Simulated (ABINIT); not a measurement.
# Ag (Silver): phonons and their coupling to the electrons, part 5 of 5

How strong is the electron-phonon coupling in Ag (Silver)?

ABINIT 10.8.3; DFT PBEsol, scalar-relativistic, plane waves, PseudoDojo norm-conserving pseudopotentials.

So far, electron-phonon coupling constant: step 10 (coupling on the Fermi surface) 0.127. Also logarithmic mean frequency weighted by the coupling (K): step 10 156. The relaxed cell has a = 4.055 Å (conventional setting).

## (11) Electron-phonon sums

The same sum with Gaussians of 0.14 eV shows how far λ hangs on the way of summing.

File eph.abi:

```
# electron-phonon driver
optdriver 7
eph_task 1
getwfk_filepath "nscfo_WFK"
getddb_filepath "all_DDB"
getdvdb_filepath "all_DVDB"
ddb_ngqpt 4 4 4
eph_intmeth 1
eph_fsmear 0.005
eph_fsewin 0.15
symdynmat 0
dipdip 0
dipquad 0
quadquad 0
ph_ngqpt 12 12 12
ph_nqshift 1
ph_qshift 0.0 0.0 0.0
ph_intmeth 1
ph_smear 3.0 meV
ph_ndivsm 8
ph_nqpath 3
ph_qpath 
    0.0 0.0 0.0
    0.5 0.0 0.5
    0.625 0.25 0.625
prtphdos 0

# basis, mesh and filling
ecut 37.0
ngkpt 24 24 24
nshiftk 1
shiftk 0.0 0.0 0.0
istwfk *1
occopt 7
tsmear 0.01
nband 16
nstep 100
diemac 1000000.0
prtebands 0
prtgsr 0

# cell and atoms
acell 5.418814084 5.418814084 5.418814084
rprim 
    0.0 0.7071067812 0.7071067812
    0.7071067812 0.0 0.7071067812
    0.7071067812 0.7071067812 0.0
ntypat 1
znucl 47
natom 1
typat 1
xred 
    0.0 0.0 0.0
pp_dirpath "./pseudo"
pseudos "Ag.upf"
```

Run with:

```console
$ OMP_NUM_THREADS=1 mpirun -n 8 abinit eph.abi > eph.log
```

eph.abo, the main output file:

```text
[banners, grids, parts of the stress and lines that vanish by symmetry left out]
- input  file    -> eph.abi
- output file    -> eph.abo
- root for input  files -> ephi
- root for output files -> epho

 Symmetries : space group Fm -3 m (#225); Bravais cF (face-center cubic)
================================================================================
 Values of the parameters that define the memory need of the present run
     intxc =       0    ionmov =       0      iscf =       7    lmnmax =       6
     lnmax =       6     mgfft =      30  mpssoang =       3    mqgrid =    3001
     natom =       1  nloc_mem =       1    nspden =       1   nspinor =       1
    nsppol =       1      nsym =      48    n1xccc =    2501    ntypat =       1
    occopt =       7   xclevel =       2
-    mband =          16        mffmem =           1         mkmem =          52
       mpw =        1243          nfft =       27000          nkpt =         413
================================================================================
================================================================================

--------------------------------------------------------------------------------
------------- Echo of variables that govern the present computation ------------
--------------------------------------------------------------------------------
-
- outvars: echo of selected default values
-   iomode0 =  0 , fftalg0 =312 , wfoptalg0 =  0
-
- outvars: echo of global parameters not present in the input file
-  max_nthreads =    1
-
 -outvars: echo values of preprocessed input variables --------
            acell      5.4188140840E+00  5.4188140840E+00  5.4188140840E+00 Bohr
              amu      1.07868200E+02
        ddb_ngqpt        4    4    4
           dipdip           0
          dipquad           0
             ecut      3.70000000E+01 Hartree
       eph_fsewin      1.50000000E-01 Hartree
       eph_fsmear      5.00000000E-03 Hartree
      eph_intmeth           1
-          fftalg         312
           istwfk        1    0    0    0    0    0    0    0    0    0
                         0    0    1    0    0    0    0    0    0    0
                         0    0    0    0    0    0    0    0    0    0
                         0    0    0    0    0    0    0    0    0    0
                         0    0    0    0    0    0    0    0    0    0
                       outvar_i_n : Printing only first  50 k-points.
              ixc     -116133
              kpt      0.00000000E+00  0.00000000E+00  0.00000000E+00
                       4.16666667E-02  0.00000000E+00  0.00000000E+00
                       8.33333333E-02  0.00000000E+00  0.00000000E+00
                       1.25000000E-01  0.00000000E+00  0.00000000E+00
                       [...]
                       outvar_i_n : Printing only first  50 k-points.
         kptrlatt       24    0    0      0   24    0      0    0   24
          kptrlen      1.30051538E+02
P           mkmem          52
            natom           1
            nband          16
            ngfft          30      30      30
             nkpt         413
            nstep         100
             nsym          48
           ntypat           1
              occ      2.000000  2.000000  2.000000  2.000000  2.000000  2.000000
                       2.000000  2.000000  2.000000  1.000000  0.000000  0.000000
                       0.000000  0.000000  0.000000  0.000000
                       2.000000  2.000000  2.000000  2.000000  2.000000  2.000000
                       [...]
                       prtocc : prtvol=0, do not print more k-points.
           occopt           7
        optdriver           7
       ph_intmeth        1
        ph_ndivsm           8
         ph_ngqpt       12   12   12
        ph_nqpath           3
         ph_smear      1.10247967E-04 Hartree
        prtebands           0
           prtgsr           0
         prtphdos           0
         quadquad           0
            rprim      0.0000000000E+00  7.0710678120E-01  7.0710678120E-01
                       7.0710678120E-01  0.0000000000E+00  7.0710678120E-01
                       7.0710678120E-01  7.0710678120E-01  0.0000000000E+00
          spgroup         225
        symdynmat        0
           symrel      1  0  0   0  1  0   0  0  1      -1  0  0   0 -1  0   0  0 -1
                       0 -1  1   0 -1  0   1 -1  0       0  1 -1   0  1  0  -1  1  0
                      -1  0  0  -1  0  1  -1  1  0       1  0  0   1  0 -1   1 -1  0
                       0  1 -1   1  0 -1   0  0 -1       0 -1  1  -1  0  1   0  0  1
                       [...]
            typat      1
              wtk        0.00007    0.00058    0.00058    0.00058    0.00058    0.00058
                         0.00058    0.00058    0.00058    0.00058    0.00058    0.00058
                         0.00029    0.00043    0.00174    0.00174    0.00174    0.00174
                         0.00174    0.00174    0.00174    0.00174    0.00174    0.00174
                       [...]
                       outvars : Printing only first  50 k-points.
            znucl       47.00000

================================================================================

 chkinp: Checking input parameters for consistency.

================================================================================
== DATASET  1 ==================================================================
-   mpi_nproc: 8, omp_nthreads: 1 (-1 if OMP is not activated)

--- !DatasetInfo
iteration_state: {dtset: 1, }
dimensions: {natom: 1, nkpt: 413, mband: 16, nsppol: 1, nspinor: 1, nspden: 1, mpw: 1243, }
cutoff_energies: {ecut:  37.0, pawecutdg:  -1.0, }
electrons: {nelect:   1.90000000E+01, charge:   0.00000000E+00, occopt:   7.00000000E+00, tsmear:   1.00000000E-02, }
meta: {optdriver: 7, eph_task: 1, }
...

 mkfilename: getwfk from: nscfo_WFK

 mkfilename: getddb from: all_DDB

 mkfilename: getdvdb from: all_DVDB

- Reading GS states from WFK file: nscfo_WFK
- Reading DDB from file: all_DDB
- Reading DVDB from file: all_DVDB

  ==== Info on the Cryst% object ====
 Real(R)+Recip(G) space primitive vectors, cartesian coordinates (Bohr,Bohr^-1):
 R(1)=  0.0000000  3.8316802  3.8316802  G(1)= -0.1304911  0.1304911  0.1304911
 R(2)=  3.8316802  0.0000000  3.8316802  G(2)=  0.1304911 -0.1304911  0.1304911
 R(3)=  3.8316802  3.8316802  0.0000000  G(3)=  0.1304911  0.1304911 -0.1304911
 Unit cell volume ucvol=  1.1251172E+02 bohr^3
 Angles (23,13,12)=  6.00000000E+01  6.00000000E+01  6.00000000E+01 degrees
 Time-reversal symmetry is present
 Reduced atomic positions [iatom, xred, symbol]:
    1)    0.0000000  0.0000000  0.0000000  Ag

 DDB file with 8 blocks has been read.
- Cannot find dielectric tensor and Born effective charges in DDB file: all_DDB
 Values initialized with zeros.
- Cannot find quadrupole tensor in DDB file: all_DDB
 Values initialized with zeros.
       Homogeneous q point set in the B.Z.
 Grid q points  :       64
  1)   0.00000000E+00  0.00000000E+00  0.00000000E+00
  2)   2.50000000E-01  0.00000000E+00  0.00000000E+00
  3)   5.00000000E-01  0.00000000E+00  0.00000000E+00
  4)  -2.50000000E-01  0.00000000E+00  0.00000000E+00
  5)   0.00000000E+00  2.50000000E-01  0.00000000E+00
  6)   2.50000000E-01  2.50000000E-01  0.00000000E+00
  7)   5.00000000E-01  2.50000000E-01  0.00000000E+00
  8)  -2.50000000E-01  2.50000000E-01  0.00000000E+00
  9)   0.00000000E+00  5.00000000E-01  0.00000000E+00
 10)   2.50000000E-01  5.00000000E-01  0.00000000E+00
 11)   5.00000000E-01  5.00000000E-01  0.00000000E+00
 12)  -2.50000000E-01  5.00000000E-01  0.00000000E+00
 13)   0.00000000E+00 -2.50000000E-01  0.00000000E+00
 14)   2.50000000E-01 -2.50000000E-01  0.00000000E+00
[...]
58)   2.50000000E-01  5.00000000E-01 -2.50000000E-01
 59)   5.00000000E-01  5.00000000E-01 -2.50000000E-01
 60)  -2.50000000E-01  5.00000000E-01 -2.50000000E-01
 61)   0.00000000E+00 -2.50000000E-01 -2.50000000E-01
 62)   2.50000000E-01 -2.50000000E-01 -2.50000000E-01
 63)   5.00000000E-01 -2.50000000E-01 -2.50000000E-01
 64)  -2.50000000E-01 -2.50000000E-01 -2.50000000E-01

 The interatomic forces have been obtained

--- Pseudopotential description ------------------------------------------------
- pspini: atom type   1  psp file is ./pseudo/Ag.upf

   5.25270417E+02                                ecore*ucvol(ha*bohr**3)
--------------------------------------------------------------------------------

 Linear tetrahedron method.
 Mesh step:  10.0 (meV) with npts: 13495
 From emin: -89.0 to emax:  46.0 (eV)
 Number of k-points in the IBZ: 413
 Fermi level:   1.11039353E+01 (eV)
 Total electron DOS at Fermi level in states/eV:   2.64833133E-01
 Total number of electrons at eF:   19.0

- Writing electron DOS to file: epho_EDOS

 ==== Fermi surface info ====
 FS integration done with gaussian method and broadening:  0.1 (meV)
 Total number of k-points in the full mesh: 13824
 For spin: 1
    Number of BZ k-points close to the Fermi surface: 13824 [100.0 %]
    Maximum number of bands crossing the Fermi level: 5
    min band: 7
    Max band: 11

 q-point =    0.000000E+00    0.000000E+00    0.000000E+00
 Mode number    Frequency (Ha)  Linewidth (Ha)  Lambda(q,n)
    1        0.000000E+00    0.000000E+00    0.000000E+00
    2        0.000000E+00    0.000000E+00    0.000000E+00
    3        0.000000E+00    0.000000E+00    0.000000E+00

 q-point =    2.500000E-01    0.000000E+00    0.000000E+00
 Mode number    Frequency (Ha)  Linewidth (Ha)  Lambda(q,n)
    1        2.454799E-04    9.263602E-08    6.790082E-02
    2        2.454799E-04    9.263541E-08    6.790037E-02
    3        5.862355E-04    1.770167E-07    2.275083E-02

 q-point =    5.000000E-01    0.000000E+00    0.000000E+00
 Mode number    Frequency (Ha)  Linewidth (Ha)  Lambda(q,n)
    1        3.589681E-04    4.378593E-08    1.500893E-02
    2        3.589681E-04    4.378573E-08    1.500887E-02
    3        8.159474E-04    3.815797E-07    2.531559E-02

 q-point =    2.500000E-01    2.500000E-01    0.000000E+00
 Mode number    Frequency (Ha)  Linewidth (Ha)  Lambda(q,n)
    1        3.758577E-04    1.000715E-07    3.128891E-02
    2        3.758577E-04    1.000715E-07    3.128891E-02
    3        5.937760E-04    2.204618E-07    2.761947E-02

 q-point =    5.000000E-01    2.500000E-01    0.000000E+00
 Mode number    Frequency (Ha)  Linewidth (Ha)  Lambda(q,n)
    1        4.467980E-04    8.813935E-08    1.950179E-02
[...]
q-point =   -2.500000E-01    2.500000E-01    0.000000E+00
 Mode number    Frequency (Ha)  Linewidth (Ha)  Lambda(q,n)
[...]
3        6.986740E-04    6.786888E-07    6.141134E-02

 q-point =    5.000000E-01    5.000000E-01    0.000000E+00
 Mode number    Frequency (Ha)  Linewidth (Ha)  Lambda(q,n)
    1        5.339239E-04    1.837181E-07    2.846560E-02
    2        5.339239E-04    1.837181E-07    2.846560E-02
    3        8.007642E-04    1.198884E-08    8.258382E-04

 q-point =   -2.500000E-01    5.000000E-01    2.500000E-01
 Mode number    Frequency (Ha)  Linewidth (Ha)  Lambda(q,n)
    1        5.156411E-04    5.015494E-08    8.331933E-03
    2        6.667701E-04    4.777345E-08    4.746369E-03
    3        6.667701E-04    4.777322E-08    4.746346E-03

 lambda=   0.0820

== END DATASET(S) ==============================================================
================================================================================

 -outvars: echo values of variables after computation
            acell      5.4188140840E+00  5.4188140840E+00  5.4188140840E+00 Bohr
           etotal      0.0000000000E+00
            fcart      0.0000000000E+00  0.0000000000E+00  0.0000000000E+00
           strten      0.0000000000E+00  0.0000000000E+00  0.0000000000E+00
================================================================================
```

Run time: 2 min. Hardware: 8 MPI ranks of AMD EPYC 7B13 (Zen 3), shared host.

This step gave:

* electron-phonon coupling constant: 0.082
* logarithmic mean frequency weighted by the coupling: 144.4 K

Couplings of single modes at the solved wavevectors; frequencies and widths converted from Hartree. Mode couplings:

| q (fractions) | mode | frequency (cm⁻¹) | lambda | linewidth (GHz) |
| --- | --- | --- | --- | --- |
| 0.25 0 0 | 1 | 53.9 | 0.0679 | 0.61 |
| 0.25 0 0 | 2 | 53.9 | 0.0679 | 0.61 |
| 0.25 0 0 | 3 | 128.7 | 0.0228 | 1.16 |
| 0.5 0 0 | 1 | 78.8 | 0.015 | 0.29 |
| 0.5 0 0 | 2 | 78.8 | 0.015 | 0.29 |
| 0.5 0 0 | 3 | 179.1 | 0.0253 | 2.51 |
| 0.25 0.25 0 | 1 | 82.5 | 0.0313 | 0.66 |
| 0.25 0.25 0 | 2 | 82.5 | 0.0313 | 0.66 |
| 0.25 0.25 0 | 3 | 130.3 | 0.0276 | 1.45 |
| 0.5 0.25 0 | 1 | 98.1 | 0.0195 | 0.58 |
| 0.5 0.25 0 | 2 | 115.4 | 0.05 | 2.06 |
| 0.5 0.25 0 | 3 | 163.9 | 0.0076 | 0.63 |
| -0.25 0.25 0 | 1 | 77.3 | 0.0072 | 0.13 |
| -0.25 0.25 0 | 2 | 117.7 | 0.0217 | 0.93 |
| -0.25 0.25 0 | 3 | 153.3 | 0.0614 | 4.47 |
| 0.5 0.5 0 | 1 | 117.2 | 0.0285 | 1.21 |
| 0.5 0.5 0 | 2 | 117.2 | 0.0285 | 1.21 |
| 0.5 0.5 0 | 3 | 175.7 | 8.00e-4 | 0.08 |
| -0.25 0.5 0.25 | 1 | 113.2 | 0.0083 | 0.33 |
| -0.25 0.5 0.25 | 2 | 146.3 | 0.0047 | 0.31 |
| -0.25 0.5 0.25 | 3 | 146.3 | 0.0047 | 0.31 |

ω_log is not in the output file: it is worked out here from the mode couplings with the weights of the stars. The run also writes an interpolated α²F; it is smeared by 3 meV, which distorts soft spectra, and is not used here.

λ sums to 0.082 on the q mesh, where the acoustic modes at Γ count as zero, against 0.13 by tetrahedra; the strongest single coupling, 0.068, is that of mode 1 at q = (0.25 0 0).

## (12) Electron-phonon sums

The same sum with Gaussians of 0.27 eV shows how far λ hangs on the way of summing.

Changes to eph.abi since step 11:

```diff
@@ -8,3 +8,3 @@
 eph_intmeth 1
-eph_fsmear 0.005
+eph_fsmear 0.01
 eph_fsewin 0.15
```

eph.abo, the main output file:

```text
[banners, grids, parts of the stress and lines that vanish by symmetry left out]
- input  file    -> eph.abi
- output file    -> eph.abo
- root for input  files -> ephi
[...]
Symmetries : space group Fm -3 m (#225); Bravais cF (face-center cubic)
[...]
mpw =        1243          nfft =       27000          nkpt =         413
[...]
== DATASET  1 ==================================================================
[...]
cutoff_energies: {ecut:  37.0, pawecutdg:  -1.0, }
[...]
Total number of k-points in the full mesh: 13824
[...]
lambda=   0.1194
[...]
fcart      0.0000000000E+00  0.0000000000E+00  0.0000000000E+00
           strten      0.0000000000E+00  0.0000000000E+00  0.0000000000E+00
================================================================================

[key lines of the parts left out:]
Fermi level:   1.11039353E+01 (eV)
```

Elapsed: 1.9 min, on 8 MPI ranks.

Numbers from this step:

```
electron-phonon coupling constant                   : 0.1194
logarithmic mean frequency weighted by the coupling : 146.7 K
```

Couplings of single modes at the solved wavevectors; frequencies and widths converted from Hartree. Mode couplings:

| q (fractions) | mode | frequency (cm⁻¹) | lambda | linewidth (GHz) |
| --- | --- | --- | --- | --- |
| 0.25 0 0 | 1 | 53.9 | 0.0734 | 0.66 |
| 0.25 0 0 | 2 | 53.9 | 0.0734 | 0.66 |
| 0.25 0 0 | 3 | 128.7 | 0.0341 | 1.74 |
| 0.5 0 0 | 1 | 78.8 | 0.026 | 0.5 |
| 0.5 0 0 | 2 | 78.8 | 0.026 | 0.5 |
| 0.5 0 0 | 3 | 179.1 | 0.0293 | 2.9 |
| 0.25 0.25 0 | 1 | 82.5 | 0.0368 | 0.77 |
| 0.25 0.25 0 | 2 | 82.5 | 0.0368 | 0.77 |
| 0.25 0.25 0 | 3 | 130.3 | 0.0461 | 2.42 |
| 0.5 0.25 0 | 1 | 98.1 | 0.0549 | 1.63 |
| 0.5 0.25 0 | 2 | 115.4 | 0.0506 | 2.08 |
| 0.5 0.25 0 | 3 | 163.9 | 0.0194 | 1.61 |
| -0.25 0.25 0 | 1 | 77.3 | 0.0286 | 0.53 |
| -0.25 0.25 0 | 2 | 117.7 | 0.031 | 1.33 |
| -0.25 0.25 0 | 3 | 153.3 | 0.0395 | 2.87 |
| 0.5 0.5 0 | 1 | 117.2 | 0.0204 | 0.87 |
| 0.5 0.5 0 | 2 | 117.2 | 0.0204 | 0.87 |
| 0.5 0.5 0 | 3 | 175.7 | 0.0164 | 1.57 |
| -0.25 0.5 0.25 | 1 | 113.2 | 0.069 | 2.73 |
| -0.25 0.5 0.25 | 2 | 146.3 | 0.0316 | 2.09 |
| -0.25 0.5 0.25 | 3 | 146.3 | 0.0316 | 2.09 |

ω_log is not in the output file: it is worked out here from the mode couplings with the weights of the stars. The run also writes an interpolated α²F; it is smeared by 3 meV, which distorts soft spectra, and is not used here.

λ sums to 0.12 on the q mesh, where the acoustic modes at Γ count as zero, against 0.13 by tetrahedra; the strongest single coupling, 0.073, is that of mode 1 at q = (0.25 0 0).

## (13) The ways of summing compared

On a dense enough mesh, tetrahedra and narrow Gaussians give the same coupling.

λ by way of summing:

| Fermi-surface sums | lambda (q mesh) | ω_log (K) | CPU time (s) |
| --- | --- | --- | --- |
| tetrahedra | 0.1272 | 156 | 308.2 |
| Gaussian 0.005 Ha | 0.082 | 144.4 | 945.5 |
| Gaussian 0.01 Ha | 0.1194 | 146.7 | 933.2 |

An estimate of Tc was made after this but is left out, as negligible.

On the q mesh λ spans 0.082 to 0.13, so the value hangs on the way of summing and is not settled.

## (14) What came out

* space group after relaxation: Fm-3m
* volume per atom: 16.7 Å³
* q mesh: 4×4×4
* lowest mode on the q mesh (acoustic ones at the zone centre apart): 53.6 cm⁻¹
* zero-point energy per atom: 21.3 meV
* heat capacity at 300 K: 24.3 J/(mol atoms K)
* vibrational entropy at 300 K: 41.6 J/(mol atoms K)
* electron-phonon coupling constant: 0.127
* logarithmic mean frequency weighted by the coupling: 156 K
* density of states at the Fermi level: 0.265 states/eV/cell
* imaginary modes on the q mesh: none

In words: These meshes don't fix the electron-phonon coupling of Ag (Silver): λ on the q mesh runs from 0.082 to 0.13 with the way of summing, weak coupling throughout. Ag (Silver) is dynamically stable on the 4×4×4 mesh; its spectrum reaches 179 cm⁻¹. The base run prints -2.0 GPa, mostly the error of a finite basis; the relaxation, with a smoothed and higher cutoff, had brought the cell to rest. An error of this size shows a cutoff that is short for these files. These are harmonic frequencies at zero temperature: anharmonic shifts and linewidths and thermal expansion are left out. In a metal the frequencies hang on the k mesh and the smearing, most of all near Kohn anomalies.

[Host names and launcher messages were left out of these logs when they were recorded.]

[Logs are printed without paths, hosts, clocks, repeated set-up lines and the standing remarks that a program may print on its own settings, such as how far it seeks lower states.]

[Hosts, paths, dates, database ids (printed as entryN), source tags and the programs' standing remarks are cut or masked in the printed files.]
